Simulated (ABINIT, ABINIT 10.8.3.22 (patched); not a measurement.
## Completion of the band sum in GW: Ca2Pb (Fm-3m)

Aim: few bands, with and without a completion of the sum over empty states, for Ca2Pb (Fm-3m).

Method: LDA and many-body steps on it, plane waves, in ABINIT 10.8.3.22 (patched build).

## 1. The structure

The structure is cubic, space group Fm-3m (No. 225). The conventional cell has a = 7.603 Å, b = 7.603 Å, c = 7.603 Å, α = 90.00°, β = 90.00°, γ = 90.00°. Nearest to Ca lie 4 Pb at 3.29 Å. Nearest to Pb lie 8 Ca at 3.29 Å. Farther neighbours are not listed.

The cell and positions are those that the Materials Project relaxed with its own functionals (PBE, PBE+U or r2SCAN), kept fixed. Spin-orbit coupling is left out unless a step names it.

## 2. Empty states on the mesh, 2×2×2 mesh, 107 bands

This step: ABINIT 10.8.3.22 (patched build); DFT, LDA, plane waves, norm-conserving pseudopotentials.

The sums over transitions need many empty states on a uniform mesh; this step solves for them.

run.abi

```
acell 3*1.0 Angstrom
rprim 
  0.000000000000 3.801573480000 3.801573480000
  3.801573480000 0.000000000000 3.801573480000
  3.801573480000 3.801573480000 0.000000000000
ntypat 2
znucl 20 82
natom 3
typat 1 1 2
xred 
  0.750000000000 0.750000000000 0.750000000000
  0.250000000000 0.250000000000 0.250000000000
  0.000000000000 0.000000000000 0.000000000000
pp_dirpath "pseudos"
pseudos "Ca.upf, Pb.upf"
ecut 30
ngkpt 2 2 2
nshiftk 1
shiftk 0 0 0
kptopt 1
chksymbreak 0
iscf -2
irdden 1
istwfk *1
nband 107
nbdbuf 8
tolwfr 1e-09
nstep 60
prtvol 0
indata_prefix "in"
outdata_prefix "out"
tmpdata_prefix "tmp"
```

On the command line:

```
$ abinit run.abi > log
```

Numbers of over 12 decimals in the logs are rounded to 6 here.

Output:

```text
.Version 10.8.3.22 of ABINIT. v10.8.2 released Aug 2026.

 Symmetries : space group Fm -3 m (#225); Bravais cF (face-center cubic)
[... echo of the input left out ...]
== DATASET  1 ==================================================================
-   mpi_nproc: 1, omp_nthreads: -1 (-1 if OMP is not activated)

--- !DatasetInfo
iteration_state: {dtset: 1, }
dimensions: {natom: 3, nkpt: 3, mband: 107, nsppol: 1, nspinor: 1, nspden: 1, mpw: 5817, }
cutoff_energies: {ecut:  30.0, pawecutdg:  -1.0, }
[...]
1.55188    1.55188    1.57461    1.57461    1.57461    1.59073    1.65822    1.65822
   1.65822    1.70465    1.70465    1.72686    1.72686    1.72688    1.72867    1.73296
   1.73296    1.73338    1.74195
 prteigrs : prtvol=0 or 1, do not print more k-points.

== END DATASET(S) ==============================================================
================================================================================

 -outvars: echo values of variables after computation  --------
            nband         107
             nkpt           3
          spgroup         225
 [... the other variables as echoed above ...]

 Calculation completed.
```

Run time: 82 s. Hardware: 1 MPI rank of Intel Xeon Platinum 8375C at 2.90GHz (Ice Lake), shared host; peak memory 0.1 GiB.

This step gave:

```yaml
gap: 0.6721 eV
k_of_the_valence_top: 0.5, 0, 0
k_of_the_conduction_bottom: 0.5, 0.5, 0
least_direct_gap: 0.7222 eV
k_points_computed: 3
lowest_point_of_the_top_converged_band_above_the_valence_top: 40.03 eV
```

On this mesh the gap is 0.672 eV.

The density comes from a self-consistent run that is not shown.

## 3. Screening, 2×2×2 mesh, 99 bands, screening to 122.5 eV

The RPA dielectric matrix is built and inverted for each q.

This step: RPA screening on LDA, plane waves, norm-conserving pseudopotentials.

Edit run.abi of step 2 so:

```diff
@@ -21,10 +21,11 @@
 chksymbreak 0
-iscf -2
-irdden 1
 istwfk *1
-nband 107
-nbdbuf 8
-tolwfr 1e-09
-nstep 60
-prtvol 0
+occopt 1
+irdwfk 1
+optdriver 3
+nband 99
+ecuteps 4.5
+inclvkb 2
+awtr 1
+symchi 1
 indata_prefix "in"
```

On the command line:

```
$ abinit run.abi > log
```

Output:

```text
.Version 10.8.3.22 of ABINIT. v10.8.2 released Aug 2026.

 Symmetries : space group Fm -3 m (#225); Bravais cF (face-center cubic)
[... echo of the input left out ...]
== DATASET  1 ==================================================================
-   mpi_nproc: 1, omp_nthreads: -1 (-1 if OMP is not activated)

--- !DatasetInfo
iteration_state: {dtset: 1, }
dimensions: {natom: 3, nkpt: 3, mband: 99, nsppol: 1, nspinor: 1, nspden: 1, mpw: 5817, }
cutoff_energies: {ecut:  30.0, pawecutdg:  -1.0, }
electrons: {nelect:   3.40000000E+01, charge:   0.00000000E+00, occopt:   1.00000000E+00, tsmear:   1.00000000E-02, }

 SCREENING: Calculation of the susceptibility and dielectric matrices

 Based on a program developped by R.W. Godby, V. Olevano, G. Onida, and L. Reining.
 Incorporated in ABINIT by V. Olevano, G.-M. Rignanese, and M. Torrent.
.Using double precision arithmetic ; gwpc =  8

[... cell and pseudopotentials left out ...]
--------------------------------------------------------------------------------

 ==== K-mesh for the wavefunctions ====
 Number of points in the irreducible wedge :     3
[... list of points left out ...]
 Together with 48 symmetry operations and time-reversal symmetry
 yields     8 points in the full Brillouin Zone.

 ==== Q-mesh for the screening function ====
 Number of points in the irreducible wedge :     3
[... list of points left out ...]
 Together with 48 symmetry operations and time-reversal symmetry
 yields     8 points in the full Brillouin Zone.

 setmesh: FFT mesh size selected  =    36x   36x   36
          total number of points  =        46656

 vcoul_init : cutoff-mode = AUXILIARY_FUNCTION
 q-points for optical limit:   1
     1)      0.000010    0.000020    0.000030

- screening: taking advantage of time-reversal symmetry
- Maximum band index for partially occupied states nbvw = 17
- Remaining bands to be divided among processors   nbcw = 82
- Number of bands treated by each node ~82

 Number of electrons calculated from density =   34.0000; Expected =   34.0000
 average of density, n =  0.045852
 r_s =    1.7332
 omega_plasma =   20.6555 [eV]

 calculating chi0 at frequencies [eV] :
  1    0.000000E+00    0.000000E+00
  2    0.000000E+00    2.065555E+01

--------------------------------------------------------------------------------
  q-point number  1        q = ( 0.000000, 0.000000, 0.000000) [r.l.u.]
--------------------------------------------------------------------------------
[... chi0 elements left out ...]
 For q-point:  0.000010 0.000020 0.000030
  dielectric constant =  56.9336
  dielectric constant without local fields =  74.3502

  Average fulfillment of the sum rule on Im[epsilon] for q-point    1 :     60.86  [%]
[... wings left out ...]
  q-point number  2        q = ( 0.500000, 0.000000, 0.000000) [r.l.u.]
--------------------------------------------------------------------------------
[... chi0 elements left out ...]
  Average fulfillment of the sum rule on Im[epsilon] for q-point    2 :     69.41  [%]

 [... 1 further q-points ...]
```

Wall time 29 s (1 MPI rank); peak memory 0.34 GiB.

Numbers from this step:

```yaml
eps_infinity_with_local_fields_on_this_mesh_along_the_program_s_q_direction: 56.93
the_same_without_local_fields: 74.35
plasma_frequency: 20.66 eV
plane_waves_in_the_screening_matrix: 331
```

Local fields lower ε∞ by 23 %. On a Γ-centred mesh this coarse the value itself is usually too large, while a short band sum pulls it down.

## 4. 99 bands

The self-energy is evaluated for the states that the input lists, and the levels follow from it, in one-shot runs by the linearised quasiparticle equation.

This step: G0W0 on LDA, plane waves, norm-conserving pseudopotentials.

Edit run.abi of step 3 so:

```diff
@@ -24,8 +24,19 @@
 irdwfk 1
-optdriver 3
+optdriver 4
 nband 99
+gwcalctyp 0
+ecutsigx 30
+symsigma 1
+nkptgw 3
+kptgw 
+  0.5000000000 0.0000000000 0.0000000000
+  0.5000000000 0.5000000000 0.0000000000
+  0.0000000000 0.0000000000 0.0000000000
+bdgw 
+  16 20
+  16 19
+  15 20
 ecuteps 4.5
-inclvkb 2
-awtr 1
-symchi 1
+irdscr 1
+ppmodel 1
 indata_prefix "in"
```

On the command line:

```
$ abinit run.abi > log
```

Output:

```text
.Version 10.8.3.22 of ABINIT. v10.8.2 released Aug 2026.

 Symmetries : space group Fm -3 m (#225); Bravais cF (face-center cubic)
[... echo of the input left out ...]
== DATASET  1 ==================================================================
-   mpi_nproc: 1, omp_nthreads: -1 (-1 if OMP is not activated)

--- !DatasetInfo
iteration_state: {dtset: 1, }
dimensions: {natom: 3, nkpt: 3, mband: 99, nsppol: 1, nspinor: 1, nspden: 1, mpw: 5817, }
cutoff_energies: {ecut:  30.0, pawecutdg:  -1.0, }
electrons: {nelect:   3.40000000E+01, charge:   0.00000000E+00, occopt:   1.00000000E+00, tsmear:   1.00000000E-02, }

 SIGMA: Calculation of the GW corrections

 Based on a program developped by R.W. Godby, V. Olevano, G. Onida, and L. Reining.
 Incorporated in ABINIT by V. Olevano, G.-M. Rignanese, and M. Torrent.
.Using double precision arithmetic ; gwpc =  8

[... cell and pseudopotentials left out ...]
--------------------------------------------------------------------------------

 ==== K-mesh for the wavefunctions ====
 Number of points in the irreducible wedge :     3
[... list of points left out ...]
 Together with 48 symmetry operations and time-reversal symmetry
 yields     8 points in the full Brillouin Zone.

 ==== Q-mesh for screening function ====
 Number of points in the irreducible wedge :     3
[... list of points left out ...]
 Together with 48 symmetry operations and time-reversal symmetry
 yields     8 points in the full Brillouin Zone.

 vcoul_init : cutoff-mode = AUXILIARY_FUNCTION
 q-points for optical limit:   1
     1)      0.000010    0.000020    0.000030
 setmesh: FFT mesh size selected  =    50x   50x   50
          total number of points  =       125000

 Number of electrons calculated from density =   34.0000; Expected =   34.0000
 average of density, n =  0.045852
 r_s =    1.7332
 omega_plasma =   20.6555 [eV]

 === KS Band Gaps ===
  >>>> For spin  1
   Minimum direct gap =   0.7222 [eV], located at k-point      :   0.5000  0.5000  0.0000
   Fundamental gap    =   0.6721 [eV], Top of valence bands at :   0.5000  0.0000  0.0000
                                       Bottom of conduction at :   0.5000  0.5000  0.0000
 SIGMA fundamental parameters:
 PLASMON POLE MODEL  1
 number of plane-waves for SigmaX                 5817
 number of plane-waves for SigmaC and W            331
 number of plane-waves for wavefunctions          5817
 number of bands                                    99
 number of independent spin polarizations            1
 number of spinorial components                      1
 number of k-points in IBZ                           3
 number of q-points in IBZ                           3
 number of symmetry operations                      48
 number of k-points in BZ                            8
 number of q-points in BZ                            8
 number of frequencies for dSigma/dE                 9
 frequency step for dSigma/dE [eV]                0.25
 number of omega for Sigma on real axis              0
 max omega for Sigma on real axis  [eV]           0.00
 zcut for avoiding poles [eV]                     0.10

 EPSILON^-1 parameters (SCR file):
 dimension of the eps^-1 matrix on file            331
 dimension of the eps^-1 matrix used               331
 number of plane-waves for wavefunctions          5817
 number of bands                                    99
 number of q-points in IBZ                           3
 number of frequencies                               2
 number of real frequencies                          1
 number of imag frequencies                          1

 matrix elements of self-energy operator (all in [eV])

 Perturbative Calculation

--- !SelfEnergy_ee
iteration_state: {dtset: 1, }
kpoint     : [   0.500,    0.000,    0.000, ]
spin       : 1
KS_gap     :    2.080
QP_gap     :    2.742
Delta_QP_KS:    0.662
data: !SigmaeeData |
     Band     E0 <VxcDFT>   SigX SigC(E0)      Z dSigC/dE  Sig(E)    E-E0       E
       16   3.272 -10.570 -11.729   1.114   0.779  -0.284 -10.605  -0.035   3.237
       17   3.272 -10.570 -11.729   1.114   0.779  -0.284 -10.605  -0.035   3.237
       18   5.351  -9.165  -4.494  -3.864   0.778  -0.285  -8.538   0.628   5.979
       19   5.525 -10.666  -5.051  -4.259   0.762  -0.312  -9.633   1.033   6.558
       20   5.525 -10.666  -5.051  -4.259   0.762  -0.312  -9.633   1.033   6.558

--- !SelfEnergy_ee
iteration_state: {dtset: 1, }
kpoint     : [   0.500,    0.500,    0.000, ]
spin       : 1
KS_gap     :    0.722
QP_gap     :    1.508
Delta_QP_KS:    0.786
data: !SigmaeeData |
     Band     E0 <VxcDFT>   SigX SigC(E0)      Z dSigC/dE  Sig(E)    E-E0       E
       16   3.222  -9.967 -11.595   1.279   0.782  -0.279 -10.240  -0.273   2.948
[...]
--- !SelfEnergy_ee
iteration_state: {dtset: 1, }
kpoint     : [   0.000,    0.000,    0.000, ]
spin       : 1
KS_gap     :    1.100
QP_gap     :    1.473
Delta_QP_KS:    0.373
data: !SigmaeeData |
     Band     E0 <VxcDFT>   SigX SigC(E0)      Z dSigC/dE  Sig(E)    E-E0       E
[...]
18   4.156  -8.714  -4.718  -3.430   0.792  -0.263  -8.266   0.447   4.604
       19   5.088 -11.732  -5.682  -4.343   0.757  -0.321 -10.440   1.293   6.381
       20   5.088 -11.732  -5.682  -4.343   0.757  -0.321 -10.440   1.293   6.381

 New Fermi energy :        1.413643E-01 Ha ,    3.846718E+00 eV

 === QP Band Gaps ===
  >>>> For spin  1
   Minimum direct gap =   1.4731 [eV], located at k-point      :   0.0000  0.0000  0.0000
   Fundamental gap    =   1.2190 [eV], Top of valence bands at :   0.5000  0.0000  0.0000
                                       Bottom of conduction at :   0.5000  0.5000  0.0000

== END DATASET(S) ==============================================================
================================================================================

 -outvars: echo values of variables after computation  --------
           etotal      0.0000000000E+00
            nband          99
             nkpt           3
          spgroup         225
 [... the other variables as echoed above ...]

 Calculation completed.
```

It took 30 s on 1 MPI rank; peak memory 0.37 GiB.

This step gave:

| Property | Result |
| --- | --- |
| G0W0 gap on the points computed | 1.219 eV |
| starting gap on the mesh | 0.6721 eV |
| k of the valence top | 0.5, 0, 0 |
| k of the conduction bottom | 0.5, 0.5, 0 |
| Z at the valence top | 0.779 |
| Z at the conduction bottom | 0.786 |
| least direct G0W0 gap on the computed points | 1.473 eV |

The gap on the mesh goes from 0.67 eV to 1.22 eV, a correction of +0.55 eV.

## 5. Screening, 2×2×2 mesh, 25 bands, screening to 122.5 eV

This step: RPA screening on LDA, plane waves, norm-conserving pseudopotentials.

Edit run.abi of step 4 so:

```diff
@@ -24,19 +24,8 @@
 irdwfk 1
-optdriver 4
-nband 99
-gwcalctyp 0
-ecutsigx 30
-symsigma 1
-nkptgw 3
-kptgw 
-  0.5000000000 0.0000000000 0.0000000000
-  0.5000000000 0.5000000000 0.0000000000
-  0.0000000000 0.0000000000 0.0000000000
-bdgw 
-  16 20
-  16 19
-  15 20
+optdriver 3
+nband 25
 ecuteps 4.5
-irdscr 1
-ppmodel 1
+inclvkb 2
+awtr 1
+symchi 1
 indata_prefix "in"
```

On the command line:

```
$ abinit run.abi > log
```

Output:

```text
.Version 10.8.3.22 of ABINIT. v10.8.2 released Aug 2026.

 Symmetries : space group Fm -3 m (#225); Bravais cF (face-center cubic)
[... echo of the input left out ...]
== DATASET  1 ==================================================================
-   mpi_nproc: 1, omp_nthreads: -1 (-1 if OMP is not activated)

--- !DatasetInfo
iteration_state: {dtset: 1, }
dimensions: {natom: 3, nkpt: 3, mband: 25, nsppol: 1, nspinor: 1, nspden: 1, mpw: 5817, }
cutoff_energies: {ecut:  30.0, pawecutdg:  -1.0, }
electrons: {nelect:   3.40000000E+01, charge:   0.00000000E+00, occopt:   1.00000000E+00, tsmear:   1.00000000E-02, }

 SCREENING: Calculation of the susceptibility and dielectric matrices

 Based on a program developped by R.W. Godby, V. Olevano, G. Onida, and L. Reining.
 Incorporated in ABINIT by V. Olevano, G.-M. Rignanese, and M. Torrent.
.Using double precision arithmetic ; gwpc =  8

[... cell and pseudopotentials left out ...]
--------------------------------------------------------------------------------

 ==== K-mesh for the wavefunctions ====
 Number of points in the irreducible wedge :     3
[... list of points left out ...]
 Together with 48 symmetry operations and time-reversal symmetry
 yields     8 points in the full Brillouin Zone.

 ==== Q-mesh for the screening function ====
 Number of points in the irreducible wedge :     3
[... list of points left out ...]
 Together with 48 symmetry operations and time-reversal symmetry
 yields     8 points in the full Brillouin Zone.

 setmesh: FFT mesh size selected  =    36x   36x   36
          total number of points  =        46656

 vcoul_init : cutoff-mode = AUXILIARY_FUNCTION
 q-points for optical limit:   1
     1)      0.000010    0.000020    0.000030

- screening: taking advantage of time-reversal symmetry
- Maximum band index for partially occupied states nbvw = 17
- Remaining bands to be divided among processors   nbcw = 8
- Number of bands treated by each node ~8

 Number of electrons calculated from density =   34.0000; Expected =   34.0000
 average of density, n =  0.045852
 r_s =    1.7332
 omega_plasma =   20.6555 [eV]

 calculating chi0 at frequencies [eV] :
  1    0.000000E+00    0.000000E+00
  2    0.000000E+00    2.065555E+01

--------------------------------------------------------------------------------
  q-point number  1        q = ( 0.000000, 0.000000, 0.000000) [r.l.u.]
--------------------------------------------------------------------------------
[... chi0 elements left out ...]
 For q-point:  0.000010 0.000020 0.000030
  dielectric constant =  54.3505
  dielectric constant without local fields =  73.0887

  Average fulfillment of the sum rule on Im[epsilon] for q-point    1 :     11.00  [%]
[... wings left out ...]
  q-point number  2        q = ( 0.500000, 0.000000, 0.000000) [r.l.u.]
--------------------------------------------------------------------------------
[... chi0 elements left out ...]
  Average fulfillment of the sum rule on Im[epsilon] for q-point    2 :     17.38  [%]

 [... 1 further q-points ...]
```

Wall time 5 s (1 MPI rank); peak memory 0.23 GiB.

Numbers from this step:

| Property | Result |
| --- | --- |
| ε∞ with local fields, on this mesh, along the program's q direction | 54.35 |
| the same without local fields | 73.09 |
| plasma frequency | 20.66 eV |
| plane waves in the screening matrix | 331 |

(Continued in part 2 of 2.)

[Paths, hosts, dates, memory and timing lines, banners, echoed tables and standing remarks are left out of the program output.]

[Logs are printed without paths, hosts, clocks, repeated set-up lines and the standing remarks that a program may print on its own settings, such as how far it seeks lower states.]

[Runs of the session that timed out or met a known fault of the program may be left out.]

[Hosts, paths, dates, database ids (printed as entryN), source tags and the programs' standing remarks are cut or masked in the printed files.]

[G0W0 gaps are taken among the corrected bands and points alone; a level outside them can change the order at an edge.]

[Where the unnamed code stands beside ABINIT at settings called matched, ABINIT's density can come from a denser mesh and the files from another edition; pairs whose starting gaps differed by over 0.03 eV were left out, so agreement reads better than it is.]
